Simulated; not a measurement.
**MgZn7O8 (P3m1): relaxation for a chemical potential**

A reference phase for chemical potentials: MgZn7O8 (P3m1).

Program: an electronic-structure code. Level of theory: plane-wave PAW DFT, r2SCAN; relaxation of a reference phase for chemical potentials; PAW set soft_1. Results are calculated unless marked as measured.

**1. The starting structure**

The structure is trigonal, space group P3m1 (No. 156). Conventional cell: a = 6.490 Å, b = 6.490 Å, c = 5.202 Å, α = 90.00°, β = 90.00°, γ = 120.00°. Mg has 4 O at 1.96 to 1.97 Å nearest. Zn has 4 O at 1.97 to 1.99 Å nearest. Zn has 4 O at 1.97 to 1.98 Å nearest. Nearest to O lie 1 Mg at 1.97 Å and 3 Zn at 1.98 Å. Nearest to O lie 4 Zn at 1.98 to 1.99 Å. Farther neighbours and most contacts between anions are not listed.

**2. Reference phase**

Cell and atoms are relaxed together, until forces and stress fall under their thresholds.

r2scan/input.yaml reads:

```yaml
crystal:
  lattice:
    - [6.4903883, 0.0, 0.0]
    - [-3.2451942, 5.6208412, 0.0]
    - [0.0, 0.0, 5.2022117]
  atoms:
    - { symbol: Mg, position: [0.0, 0.0, 0.49938855] }
    - { symbol: Zn, position: [0.49921614, 0.99843229, 0.49761269] }
    - { symbol: Zn, position: [0.16672242, 0.83327758, 0.00029223] }
    - { symbol: Zn, position: [0.66655516, 0.83327758, 0.00029223] }
    - { symbol: Zn, position: [0.00156771, 0.50078386, 0.49761269] }
    - { symbol: Zn, position: [0.49921614, 0.50078386, 0.49761269] }
    - { symbol: Zn, position: [0.16672242, 0.33344484, 0.00029223] }
    - { symbol: Zn, position: [0.66666667, 0.33333333, 0.99833887] }
    - { symbol: O, position: [0.0, 0.0, 0.87865826] }
    - { symbol: O, position: [0.66666667, 0.33333333, 0.38006838] }
    - { symbol: O, position: [0.00037238, 0.50018619, 0.87956832] }
    - { symbol: O, position: [0.49981381, 0.50018619, 0.87956832] }
    - { symbol: O, position: [0.49981381, 0.99962762, 0.87956832] }
    - { symbol: O, position: [0.16566748, 0.83433252, 0.38104352] }
    - { symbol: O, position: [0.66866504, 0.83433252, 0.38104352] }
    - { symbol: O, position: [0.16566748, 0.33133496, 0.38104352] }
basis:
  ecutwfc: 500
  xc_grid: 2
hamiltonian:
  xc: r2scan
  pseudopotentials: { kind: paw, paw: { folder: soft_1 } }
kpoints:
  mp_grid: { grid: [5, 5, 5] }
scf:
  occupations: { method: fermi_dirac, width: 0.01 }
  max_iter: 150
output:
  forces: true
  stress: true
relax:
  f_tol: 0.01
  max_steps: 60
  cell: {}
checkpoint:
  write: "../r2scan.run"
  compress: false
  write_wavefunctions: false
  write_every: 100000
```

On the command line:

```bash
$ dft run input.yaml --threads 4 --pin off --max-ram 6594MiB --backend cpu --events-out ev --progress --plain --runs-dir out
```

Numbers of over 12 decimals in the logs are rounded to 6 here.

What it wrote:

```text
[... repeated set-up lines and file paths are left out, and long positions are rounded to six places ...]
Engine: dft, aarch64-unknown-linux-gnu
Pseudopotentials: kind: paw
Pseudopotential: Mg, paw, valence charge 10, recommended cutoff 500 eV (meta_gga), soft_1/Mg.paw
Pseudopotential: Zn, paw, valence charge 12, recommended cutoff 500 eV (meta_gga), soft_1/Zn.paw
Pseudopotential: O, paw, valence charge 6, recommended cutoff 500 eV (meta_gga), soft_1/O.paw
Functional definition: r2SCAN
  parameter k0 = 0.174
  parameter k1 = 0.065
  parameter a1 = 4.9479
  exchange = r2scan_x(k0 = k0, k1 = k1, a1 = a1)
  correlation = r2scan_c
Crystal: 16 atoms, lattice volume = 189.784 Å³
Basis set: ecut = 500 eV, 4801 PW (Γ), exchange–correlation on 96×96×80 points (8 copies of the dense FFT grid, shifted against one another)
Bands: 87, of which v1, the nominal top of the filled ones, is band 71 counted from 1 (70 counted from 0)
Symmetry: 6 space group operations
Space group: P3m1 (ITA 156), of the structure as read, at distance tolerance 5.7e-5 Å
k-points: 19 of 125 (time reversal used)
Non-local potential: Mg, projectors of the file, l = 0: 3, l = 1: 2, l = 2: 1
Non-local potential: Zn, projectors of the file, l = 0: 2, l = 1: 2, l = 2: 3, l = 3: 1
Non-local potential: O, projectors of the file, l = 0: 2, l = 1: 2, l = 2: 1
PAW form: soft (Blöchl's): semilocal exchange-correlation on the pseudo side does not see the compensation charge
PAW frozen core: Mg, regenerated for the run's functional (the file was generated under x = pbe(κ = 0.804, μ = 0.219515), c = pbe(β = 0.066725))
PAW frozen core: Zn, regenerated for the run's functional (the file was generated under x = pbe(κ = 0.804, μ = 0.219515), c = pbe(β = 0.066725))
PAW frozen core: O, regenerated for the run's functional (the file was generated under x = pbe(κ = 0.804, μ = 0.219515), c = pbe(β = 0.066725))
PAW one-centre angular grid: Mg, 302 points (default); XC on 224 Gauss nodes
PAW one-centre angular grid: Zn, 590 points (default); XC on 160 Gauss nodes
PAW one-centre angular grid: O, 302 points (default); XC on 160 Gauss nodes
Initial density: superposition of atomic densities (chi_scale 0.1, normalization cell, long waves kept (reshape's long-wave potential 0.01 eV rms))
Initial wavefunctions: pseudopotential atomic-orbital guess
Functional: x = r2scan, c = r2scan; τ floored in thin density (d = 2e-4 eV/Å³)
SCF iter   1: F=—  HF=-29766.140226 eV  |F-HF|=—  |Δ(HF+E_count)|=         —  Δρ=1.20e-1  dr2=1.47e1  dr2_τ=4.02e-1  ethr=3.10e-3  ⟨swp⟩=6.4  Hψ=7019  notcnv=0  defer=19
preconditioner: auto → Resta (q_TF=auto, 2.600 Å⁻¹)  ε∞=5.4  [insulator: Δε(μ)=1.904 eV  Ē_g=14.873 eV  σ=0.010 eV  W_gap=1.00  n_scr=58 (ndim 8)  ℏωp=31.2 eV  f_vac=0.000  D(μ)=0.00/eV (n_scr^D=0)  ε∞_Penn≈5.4]
SCF iter   2: F=—  HF=-29762.695324 eV  |F-HF|=—  |Δ(HF+E_count)|=    3.44e0  Δρ=3.18e-2  dr2=1.65e0  dr2_τ=7.42e-2  ethr=3.10e-3  ⟨swp⟩=3.0  Hψ=3521  notcnv=0  defer=168
SCF iter   3: F=—  HF=-29762.609263 eV  |F-HF|=—  |Δ(HF+E_count)|=   8.61e-2  Δρ=2.16e-2  dr2=7.21e-1  dr2_τ=1.80e-2  ethr=1.16e-3  ⟨swp⟩=2.0  Hψ=3062  notcnv=0  defer=73
automatic band count: iteration 3 solves 82 bands in place of 87: the levels show a gap, and the empty bands left out lie too high to hold charge; the band table lists the bands solved (type scf.n_extra_bands for more)
SCF iter   4: F=—  HF=-29762.621135 eV  |F-HF|=—  |Δ(HF+E_count)|=   1.19e-2  Δρ=8.28e-3  dr2=7.33e-2  dr2_τ=2.28e-3  ethr=5.07e-4  ⟨swp⟩=2.9  Hψ=2791  notcnv=0  defer=73
SCF iter   5: F=—  HF=-29762.657045 eV  |F-HF|=—  |Δ(HF+E_count)|=   3.59e-2  Δρ=3.01e-3  dr2=1.38e-2  dr2_τ=8.34e-4  ethr=5.16e-5  ⟨swp⟩=3.0  Hψ=3151  notcnv=0  defer=73
SCF iter   6: F=—  HF=-29762.653593 eV  |F-HF|=—  |Δ(HF+E_count)|=   3.45e-3  Δρ=1.19e-3  dr2=1.52e-3  dr2_τ=1.12e-4  ethr=9.74e-6  ⟨swp⟩=2.1  Hψ=2975  notcnv=0  defer=73
SCF iter   7: F=—  HF=-29762.654098 eV  |F-HF|=—  |Δ(HF+E_count)|=   5.05e-4  Δρ=3.57e-4  dr2=1.78e-4  dr2_τ=8.67e-6  ethr=1.07e-6  ⟨swp⟩=2.6  Hψ=2835  notcnv=0  defer=73
SCF iter   8: F=—  HF=-29762.654227 eV  |F-HF|=—  |Δ(HF+E_count)|=   1.29e-4  Δρ=1.96e-4  dr2=4.63e-5  dr2_τ=5.54e-6  ethr=1.25e-7  ⟨swp⟩=2.1  Hψ=2792  notcnv=0  defer=73
SCF iter   9: F=—  HF=-29762.654306 eV  |F-HF|=—  |Δ(HF+E_count)|=   7.92e-5  Δρ=6.61e-5  dr2=6.21e-6  dr2_τ=2.45e-7  ethr=3.26e-8  ⟨swp⟩=2.0  Hψ=2677  notcnv=0  defer=73
SCF iter  10: F=—  HF=-29762.654307 eV  |F-HF|=—  |Δ(HF+E_count)|=   8.34e-7  Δρ=3.23e-5  dr2=1.11e-6  dr2_τ=3.24e-8  ethr=4.37e-9  ⟨swp⟩=2.0  Hψ=2623  notcnv=0  defer=73
SCF iter  11: F=—  HF=-29762.654307 eV  |F-HF|=—  |Δ(HF+E_count)|=   1.81e-7  Δρ=1.87e-5  dr2=4.07e-7  dr2_τ=2.21e-8  ethr=7.80e-10  ⟨swp⟩=2.0  Hψ=2609  notcnv=0  defer=73
SCF iter  12: F=-29762.654307 eV  HF=-29762.654307 eV  |F-HF|=3.02e-10  |Δ(HF+E_count)|=   9.42e-8  Δρ=4.65e-6  dr2=3.88e-8  dr2_τ=1.37e-9  ethr=7.04e-11  ⟨swp⟩=3.0  Hψ=6474  notcnv=0
SCF 1 converged in 12 iterations: F = -29762.654307 eV  dr2 = 3.88e-8
  greatest PAW one-centre occupation: 1.000 electrons in one spin orbital (limit 2), on the Mg atom at site 0 (counted from 0), in its partial waves of l = 0
relax step   1: F+E_penalty+E_count = -29762.65430660 eV  Δ(F+E_penalty+E_count) = +0.000e0 eV  max|allowed force component| = 4.389e-2 eV/Å  Δτ_max = 0.0000 Å  P = -0.630 GPa  Ω = 189.784 Å³  (12 SCF iters, dr2 threshold 1.00e-7 eV, accepted)
[... the SCF cycles and remarks between the steps are left out from here to the last step ...]
relax step   2: F+E_penalty+E_count = -29762.65623082 eV  Δ(F+E_penalty+E_count) = -1.924e-3 eV  max|allowed force component| = 2.319e-2 eV/Å  Δτ_max = 0.0020 Å  P = -0.298 GPa  Ω = 189.356 Å³  energy of the carried Pulay correction = +3.879e-4 eV  (5 SCF iters, dr2 threshold 1.16e-6 eV, accepted)
relax step   3: F+E_penalty+E_count = -29762.65705109 eV  Δ(F+E_penalty+E_count) = -8.203e-4 eV  max|allowed force component| = 3.208e-3 eV/Å  Δτ_max = 0.0015 Å  P = +0.009 GPa  Ω = 188.967 Å³  energy of the carried Pulay correction = +7.412e-4 eV  (6 SCF iters, dr2 threshold 2.62e-7 eV, accepted)
Initial wavefunctions: pseudopotential atomic-orbital guess (no wavefunctions were taken with the density)
iter 1 solved again at ethr=2.46e-8 eV; its pass at ethr=3.10e-3 eV (dr2=3.49e-5 eV) is discarded
SCF iter   1: F=—  HF=-29762.656193 eV  |F-HF|=—  |Δ(HF+E_count)|=         —  Δρ=2.26e-5  dr2=2.99e-7  dr2_τ=1.27e-7  ethr=2.46e-8  ⟨swp⟩=4.1  Hψ=13137  notcnv=0
SCF iter   2: F=—  HF=-29762.656289 eV  |F-HF|=—  |Δ(HF+E_count)|=   9.60e-5  Δρ=1.42e-5  dr2=1.41e-7  dr2_τ=1.12e-8  ethr=2.11e-10  ⟨swp⟩=2.1  Hψ=2369  notcnv=0
SCF iter   3: F=—  HF=-29762.656289 eV  |F-HF|=—  |Δ(HF+E_count)|=   5.68e-9  Δρ=4.73e-6  dr2=1.93e-8  dr2_τ=1.48e-9  ethr=9.96e-11  ⟨swp⟩=2.1  Hψ=2745  notcnv=0
SCF iter   4: F=—  HF=-29762.656289 eV  |F-HF|=—  |Δ(HF+E_count)|=   1.00e-8  Δρ=6.82e-7  dr2=8.11e-10  dr2_τ=3.58e-11  ethr=1.36e-11  ⟨swp⟩=2.0  Hψ=2776  notcnv=0
SCF iter   5: F=—  HF=-29762.656289 eV  |F-HF|=—  |Δ(HF+E_count)|=   1.78e-9  Δρ=6.61e-7  dr2=5.73e-10  dr2_τ=4.55e-11  ethr=1.00e-12  ⟨swp⟩=5.0  Hψ=6857  notcnv=0
SCF iter   6: F=-29762.656289 eV  HF=-29762.656289 eV  |F-HF|=3.64e-12  |Δ(HF+E_count)|=  7.28e-12  Δρ=1.85e-7  dr2=7.76e-11  dr2_τ=4.42e-12  ethr=1.00e-12  ⟨swp⟩=3.0  Hψ=6973  notcnv=0
SCF 4 converged in 6 iterations: F = -29762.656289 eV  dr2 = 7.76e-11
relax step   4: F+E_penalty+E_count = -29762.65628877 eV  Δ(F+E_penalty+E_count) = +7.623e-4 eV  max|allowed force component| = 3.283e-3 eV/Å  Δτ_max = 0.0000 Å  P = +0.008 GPa  Ω = 188.967 Å³  stress off target by 1.09e-2 GPa  SCF on the basis re-selected at this cell (its energy is not comparable with the rows above)  (6 SCF iters)
basis re-selected at this cell: Δ(F+E_penalty+E_count) = +7.623e-4 eV, ΔP = -0.000 GPa vs the last step (what re-selecting the basis moved, of the pressure what is left beyond the Pulay correction that the steps carried, after the strain that the cell walked [...]
SCF converged after 6 iterations
Free energy (F): -29762.656289 eV
Harris-Foulkes:  -29762.656289 eV  (|F-HF|=3.64e-12)
Internal energy: -29762.656289 eV  (E = F + TS)
E sigma→0 (E₀):  -29762.656289 eV
Fermi energy:    7.426718 eV
--- Per-component energies (eV) ---
  E_band       = -189.535196
  E_kinetic    = 2447.827522
  E_local      = -17548.384887  (includes V_loc(G=0)·N_el)
  E_nonlocal   = 6433.381706
  E_hartree    = 6556.213768
  E_xc         = -1078.778790
  E_vxc        = -1207.922287  (∫ρ·V_xc dr)
  E_paw        = -15053.637291  (= ΣΔE_a)
  E_vpaw       = -3498.952445  (= ΣTr[D̂ρ^β])
  E_aug_tail   = 0.002537  (compensation charges beyond the density's cutoff)
  E_vtau       = 72.085343  (kinetic-family band-sum trace: ∫τ·v_τ [+ j·A + Jᵃ·Aᵃ] dr)
  E_ewald      = -11517.720799
  E_core_change = -1.560055  (= ΣΔE_core)
  E_smearing   = -0.000000  (= −TS)
  E_closure    = 0.000000  (closes the sum)
  Σ components = -29762.656289   (vs F -29762.656289, Δ=0.00e0)
--- Forces (eV/Å), atoms counted from 1 ---
  atom   1  Mg    -0.00000000     0.00000000     0.00244108
  atom   2  Zn    -0.00000000     0.00027908     0.00302731
  atom   3  Zn    -0.00003994     0.00002306     0.00324118
  atom   4  Zn     0.00003994     0.00002306     0.00324118
  atom   5  Zn    -0.00024169    -0.00013954     0.00302731
  atom   6  Zn     0.00024169    -0.00013954     0.00302731
  atom   7  Zn     0.00000000    -0.00004611     0.00324118
  atom   8  Zn     0.00000000    -0.00000000     0.00392781
  atom   9  O     -0.00000000     0.00000000    -0.00119307
  atom  10  O      0.00000000    -0.00000000    -0.00203822
  atom  11  O     -0.00024392    -0.00014083    -0.00204870
  atom  12  O      0.00024392    -0.00014083    -0.00204870
  atom  13  O     -0.00000000     0.00028165    -0.00204870
  atom  14  O      0.00164132    -0.00094762    -0.00182556
  atom  15  O     -0.00164132    -0.00094762    -0.00182556
  atom  16  O     -0.00000000     0.00189523    -0.00182556
  max |Σ_I F_I| component: 1.03e-2 eV/Å
--- Stress (GPa, compression-positive) ---
        0.010928      -0.000000       0.000000
       -0.000000       0.010928      -0.000000
        0.000000      -0.000000       0.002623
  P = ⅓ Tr σ = 0.0082 GPa (0.082 kbar)
--- Relaxed structure (3 steps of the walk, 3 accepted, 1 SCFs on fresh bases) ---
  F+E_penalty+E_count = -29762.65628877 eV   max|allowed force component| = 3.283e-3 eV/Å   (the final SCF, on the basis selected at the relaxed cell)
  cell:  # Å, volume = 188.9670 Å³
    - [6.478527, 2.881475655747224e-8, -1.5920439058256828e-18]
    - [-3.239263, 5.610569, 7.519143181677663e-19]
    - [-1.2760637748711189e-18, 0, 5.198796]
  atoms:
    - { symbol: Mg, position: [2.5713493557078195e-17, -2.7179745586628873e-17, 0.499881] }
    - { symbol: Zn, position: [0.499264, 0.998527, 0.497723] }
    - { symbol: Zn, position: [0.166829, 0.833171, 0.000297] }
    - { symbol: Zn, position: [0.666343, 0.833171, 0.000297] }
    - { symbol: Zn, position: [0.001473, 0.500736, 0.497723] }
    - { symbol: Zn, position: [0.499264, 0.500736, 0.497723] }
    - { symbol: Zn, position: [0.166829, 0.333657, 0.000297] }
    - { symbol: Zn, position: [0.666667, 0.333333, 0.998512] }
    - { symbol: O, position: [2.5729784330447382e-17, -2.7179745586712536e-17, 0.879334] }
    - { symbol: O, position: [0.666667, 0.333333, 0.379805] }
    - { symbol: O, position: [0.000161, 0.500080, 0.879418] }
    - { symbol: O, position: [0.499920, 0.500080, 0.879418] }
    - { symbol: O, position: [0.499920, 0.999839, 0.879418] }
    - { symbol: O, position: [0.165860, 0.834140, 0.380720] }
    - { symbol: O, position: [0.668280, 0.834140, 0.380720] }
    - { symbol: O, position: [0.165860, 0.331720, 0.380720] }
```

Wall time 65 s (4 threads of Arm Neoverse V1, shared host); peak memory 0.95 GiB.

Step by step:

| step | energy less that of the first step (eV) | largest force component (eV/Å) | pressure (GPa) | volume (Å³) |
| --- | --- | --- | --- | --- |
| 1 | 0.0000 | 0.0439 | -0.63 | 189.78 |
| 2 | -0.0019 | 0.0232 | -0.30 | 189.36 |
| 3 | -0.0027 | 0.0032 | 0.01 | 188.97 |
| 4* | -0.0020 | 0.0033 | 0.01 | 188.97 |

Relaxation steps marked * repeat the geometry before them on a plane-wave basis chosen anew for their cell, so energy and pressure can jump there.

Forces are held to the 6 operations that the run works with; a distortion that breaks them can't arise in this run.

| conventional cell, symmetrised | before | after | change |
| --- | --- | --- | --- |
| a (Å) | 6.490 | 6.479 | -0.2 % |
| b (Å) | 6.490 | 6.479 | -0.2 % |
| c (Å) | 5.202 | 5.199 | -0.1 % |
| volume (Å³/atom) | 11.86 | 11.81 | -0.4 % |

Final coordinates:

```
Mg Zn O
1.0
     6.47853    0.00000    0.00000
    -3.23926    5.61057    0.00000
     0.00000    0.00000    5.19880
Mg Zn O
1 7 8
Direct
  0.00000 0.00000 0.49988
  0.49926 0.99853 0.49772
  0.16683 0.83317 0.00030
  0.66634 0.83317 0.00030
  0.00147 0.50074 0.49772
  0.49926 0.50074 0.49772
  0.16683 0.33366 0.00030
  0.66667 0.33333 0.99851
  0.00000 0.00000 0.87933
  0.66667 0.33333 0.37981
  0.00016 0.50008 0.87942
  0.49992 0.50008 0.87942
  0.49992 0.99984 0.87942
  0.16586 0.83414 0.38072
  0.66828 0.83414 0.38072
  0.16586 0.33172 0.38072
```

This step gave:

```
energy per atom on the program's zero : -1860.1660 eV
```

**3. Outcome**

```
formation energy from Mg (hcp), Zn (hcp) and O (O2 molecule) : -1.787 eV/atom
volume per atom, start and end                               : 11.86 and 11.81 Å³
cell vectors at the end, lengths                             : 6.479, 6.479, 5.199 Å
```

The cell shrank by 0.4 % in volume. The energy per atom is on the program's own zero and has a meaning only in differences between runs alike.

[Logs are printed without paths, hosts, clocks, repeated set-up lines and the standing remarks that a program may print on its own settings, such as how far it seeks lower states.]

[Elemental Th, Pa, Ac and Ra were run at their measured lattice, without relaxation.]

[Hosts, paths, dates, database ids (printed as entryN), source tags and the programs' standing remarks are cut or masked in the printed files.]
